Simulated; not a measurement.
# How LiH (Fm-3m) expands on warming, part 2 of 5

Wanted: α(T), C_P(T) and B(T) of LiH in the quasi-harmonic approximation.

What experiment has found for this phase:
- heat capacity C_P per formula unit 28.1 J/mol/K and bulk modulus 33.7 GPa near room temperature (given in “High-Throughput Prediction of Finite-Temperature Properties using the Quasi-Harmonic Approximation”, 2016, arXiv:1603.06924)

DFT LDA, scalar-relativistic, plane waves, PAW (the session's first sound run).

So far. Step 2 (Probe on a coarse mesh): The start is under -4.1 GPa at this level and looks like an insulator or semiconductor on this mesh.

The database entry behind the starting cell differs from later determinations by our own check (the deuteride, about 0.2 % short), so it need not match the best structure at ambient conditions.

## Step 4: A second relaxation

The relaxation is run once more from where the first one ended, as the script does after a large change of volume or of the gap, with mesh and occupations reviewed.

Contents of input.yaml:

```yaml
crystal:
  lattice:
    - [0.0, 1.9552887198, 1.9552887198]
    - [1.9552887198, 0.0, 1.9552887198]
    - [1.9552887198, 1.9552887198, 0.0]
  atoms:
    - { symbol: Li, position: [0.0, 0.0, 0.0] }
    - { symbol: H, position: [0.5, 0.5, 0.5] }
kpoints:
  mp_grid: { grid: [10, 10, 10] }
hamiltonian:
  xc: lda
scf:
  occupations: { method: gaussian, width: 0.02 }
output:
  forces: true
  stress: true
  eigenvalues: true
  write_density: true
  write_potential: true
  elf: true
  volumetric_format: npy
relax:
  adjacent_minimum: "off"
  f_tol: 0.005
  max_steps: 80
  cell: { stress_tol: 0.05 }
```

Run with:

```console
dft run input.yaml --threads 4 --pin off --max-ram 16384MiB --backend cpu --events-out ev --progress --plain --runs-dir out
```

Numbers of over 12 decimals in the logs are rounded to 6 here.

What it wrote:

```text
[...]
Crystal: 2 atoms, lattice volume = 14.951 Å³
Basis set: ecut = 420 eV, 283 PW (Γ)
Bands: 6, of which v1, the nominal top of the filled ones, is band 2 counted from 1 (1 counted from 0)
Symmetry: 48 space group operations
[...]
k-points: 47 of 1000
[...]
SCF iter   1: F=—  HF=-218.224410 eV  |F-HF|=—  |Δ(HF+E_count)|=         —  Δρ=1.27e-2  dr2=1.48e-2  ethr=1.77e-3  ⟨swp⟩=4.3  Hψ=2274  notcnv=0
[...]
SCF iter   6: F=-218.214454 eV  HF=-218.214454 eV  |F-HF|=1.99e-13  |Δ(HF+E_count)|=  2.17e-11  Δρ=8.47e-8  dr2=4.08e-13  ethr=2.29e-11  ⟨swp⟩=3.1  Hψ=937  notcnv=0
SCF 1 converged in 6 iterations: F = -218.214454 eV  dr2 = 4.08e-13
[...]
relax step   1: F+E_penalty+E_count = -218.21445412 eV  Δ(F+E_penalty+E_count) = +0.000e0 eV  max|allowed force component| = 2.038e-30 eV/Å  Δτ_max = 0.0000 Å  P = -0.050 GPa  Ω = 14.951 Å³  (6 SCF iters, accepted)
[...]
SCF iter   1: F=—  HF=-218.214455 eV  |F-HF|=—  |Δ(HF+E_count)|=         —  Δρ=1.07e-7  dr2=6.59e-13  ethr=8.43e-8  ⟨swp⟩=2.6  Hψ=3050  notcnv=0
eigensolver tolerance schedule: the retry pair's looser diagonalisation over-reported the residual by 5117511.75 of it (diagonalisation noise at an unbounded share of the residual, at the tolerance the schedule requests for it); recorded, not acted on — ethr = c·dr2/N_el stays at c = 1.0e-1
[...]
SCF iter   2: F=—  HF=-218.214454 eV  |F-HF|=—  |Δ(HF+E_count)|=   8.93e-7  Δρ=4.58e-8  dr2=9.84e-14  ethr=1.00e-12  ⟨swp⟩=5.0  Hψ=1096  notcnv=0
SCF iter   3: F=-218.214454 eV  HF=-218.214454 eV  |F-HF|=2.84e-14  |Δ(HF+E_count)|=  2.84e-14  Δρ=2.81e-8  dr2=3.86e-14  ethr=1.00e-12  ⟨swp⟩=2.0  Hψ=799  notcnv=0
SCF 2 converged in 3 iterations: F = -218.214454 eV  dr2 = 3.86e-14
relax step   2: F+E_penalty+E_count = -218.21445412 eV  Δ(F+E_penalty+E_count) = +2.842e-14 eV  max|allowed force component| = 3.501e-30 eV/Å  Δτ_max = 0.0000 Å  P = -0.050 GPa  Ω = 14.951 Å³  stress off target by 4.97e-2 GPa  SCF on the basis re-selected at this cell (its energy is not comparable with the rows above)  (3 SCF iters)
[...]
SCF converged after 3 iterations
Free energy (F): -218.214454 eV
[...]
Internal energy: -218.214454 eV  (E = F + TS)
E sigma→0 (E₀):  -218.214454 eV
Fermi energy:    2.406086 eV
[...]
--- Stress (GPa, compression-positive) ---
       -0.049706       0.000000      -0.000000
       -0.000000      -0.049706       0.000000
       -0.000000      -0.000000      -0.049706
  P = ⅓ Tr σ = -0.0497 GPa (-0.497 kbar)
--- Band table (eV; the first three rows and the last of 47) ---
[...]
--- Relaxed structure (1 steps of the walk, 1 accepted, 1 SCFs on fresh bases) ---
[...]
cell:  # Å, volume = 14.9507 Å³
    - [0.0, 1.9552887198, 1.9552887198]
    - [1.9552887198, 0.0, 1.9552887198]
    - [1.9552887198, 1.9552887198, 0.0]
  atoms:
    - { symbol: Li, position: [0.0, 0.0, 0.0] }
    - { symbol: H, position: [0.500000, 0.500000, 0.500000] }
```

It took 0.26 s on 4 threads of Intel Xeon 6975P-C (Granite Rapids), shared host; peak memory 0.33 GiB; 0.64 s of CPU time.

Little changed from the start: no atom moved by 0.005 Å and no cell edge by 0.1 %.

ELF in the ac plane of the conventional cell at fractional y = 0.000, with atoms of Li and H within 0.2 Å of it. It is the smooth field of the valence electrons, not physical close to the nuclei.

Ten even steps from '_' (0.51 × 1e-1) to '@' (9.99 × 1e-1), each cell a mean:
```
@@**__..##@@@@@@@@@@++__--%%
--..__..**@@@@@@@@%%==____--
______..--**##%%##++::______
++++--................::==++
@@@@##--______..____..++%%@@
@@@@@@++__..**##==__..##@@@@
@@@@@@++__--@@@@##....%%@@@@
@@@@@@++__--%%@@**__..##@@@@
@@@@%%==____----..__..**@@@@
%%##++::____________..--**##
........::==++++++--........
..____..++%%@@@@@@##--______
##==__..##@@@@@@@@@@++__..**
@@##....%%@@@@@@@@@@++__--@@
```
Columns run along a (3.9 Å), rows up along c (3.9 Å), edges of the conventional cell, whose origin can differ from the input's. Atoms in or near the plane, at fractional coordinates: Li at (0.00, 0.00), Li at (0.50, 0.50), H at (0.50, 0.00), H at (0.00, 0.50).

Electrostatic potential energy in the ac plane of the conventional cell at fractional y = 0.000, with atoms of Li and H within 0.2 Å of it. With pseudopotentials it is smooth inside the atoms' cores, unlike the true potential.

Ten even steps from '0' (-36 eV) to '9' (4 eV), each cell a mean:
```
13699841699852
46899988999975
88999999999998
99999999999999
99999866789999
47998632479996
04998410269981
16998521369984
89999754689998
99999988899999
99999999999999
67899999999986
24799964799863
02699810499841
```
Columns run along a (3.9 Å; values clipped at the 3rd and 97th percentile), rows up along c (3.9 Å), edges of the conventional cell, whose origin can differ from the input's. Atoms in or near the plane, at fractional coordinates: Li at (0.00, 0.00), Li at (0.50, 0.50), H at (0.50, 0.00), H at (0.00, 0.50).

Valence density in the ac plane of the conventional cell at fractional y = 0.000, with atoms of Li and H within 0.2 Å of it. It is the smooth field of the valence electrons, not physical close to the nuclei.

Ten steps, logarithmic in the rise over the least value, from '0' (0.1 e/Å³) to '9' (7.9 e/Å³), each cell a mean:
```
97302355421058
64001233320025
10000122110000
11000001000001
32100033200122
54210478620134
65311699831235
54210589730235
33200256400123
21100001000012
10000011100000
32001223210003
86201345421047
98312356531169
```
Columns run along a (3.9 Å), rows up along c (3.9 Å), edges of the conventional cell, whose origin can differ from the input's. Atoms in or near the plane, at fractional coordinates: Li at (0.00, 0.00), Li at (0.50, 0.50), H at (0.50, 0.00), H at (0.00, 0.50).

## Step 5: Relaxing to small residual forces and stress

The relaxation is repeated with tighter thresholds on force and stress, since phonons are sensitive to what is left; a change of mesh or smearing in the input moves the cell too.

input.yaml, the sections that differ from step 4:

```yaml
kpoints:
  mp_grid: { grid: [12, 12, 12] }
scf:
  occupations: { method: fixed }
output:
  forces: true
  stress: true
  eigenvalues: true
relax:
  adjacent_minimum: "off"
  f_tol: 0.001
  max_steps: 60
  cell: { stress_tol: 0.01 }
# crystal, hamiltonian: as in step 4
```

What it wrote:

```text
[...]
Crystal: 2 atoms, lattice volume = 14.951 Å³
Basis set: ecut = 420 eV, 283 PW (Γ)
Bands: 6, of which v1, the nominal top of the filled ones, is band 2 counted from 1 (1 counted from 0)
Symmetry: 48 space group operations
[...]
k-points: 72 of 1728
[...]
P = ⅓ Tr σ = -0.0006 GPa (-0.006 kbar)
--- Band table (eV; the first three rows and the last of 72) ---
[...]
--- Relaxed structure (3 steps of the walk, 3 accepted, 1 SCFs on fresh bases) ---
[...]
cell:  # Å, volume = 14.9318 Å³
    - [0, 1.954464, 1.954464]
    - [1.954464, 0, 1.954464]
    - [1.954464, 1.954464, 0]
  atoms:
    - { symbol: Li, position: [0, 0, 0] }
    - { symbol: H, position: [0.500000, 0.500000, 0.500000] }
[key lines of the parts left out:]
SCF converged after 4 iterations
Free energy (F): -218.214487 eV
Fermi energy:    1.142785 eV
```

Wall time 0.49 s (4 threads); peak memory 0.34 GiB; 1.4 s of CPU time.

Little changed from the start: no atom moved by 0.005 Å and no cell edge by 0.1 %.

Numbers from this step:

```
pressure          : -6.43e-4 GPa
gap on the k-mesh : 2.540 eV
volume per atom   : 7.466 Å³
```

The residual pressure is -6.4e-4 GPa, small enough for phonons.

(Part 2 of 5 ends here.)

[Logs are printed without paths, hosts, clocks, repeated set-up lines and the standing remarks that a program may print on its own settings, such as how far it seeks lower states.]

[Hosts, paths, dates, database ids (printed as entryN), source tags and the programs' standing remarks are cut or masked in the printed files.]

[A step with changed settings may run another functional than the one named; its input shows which.]
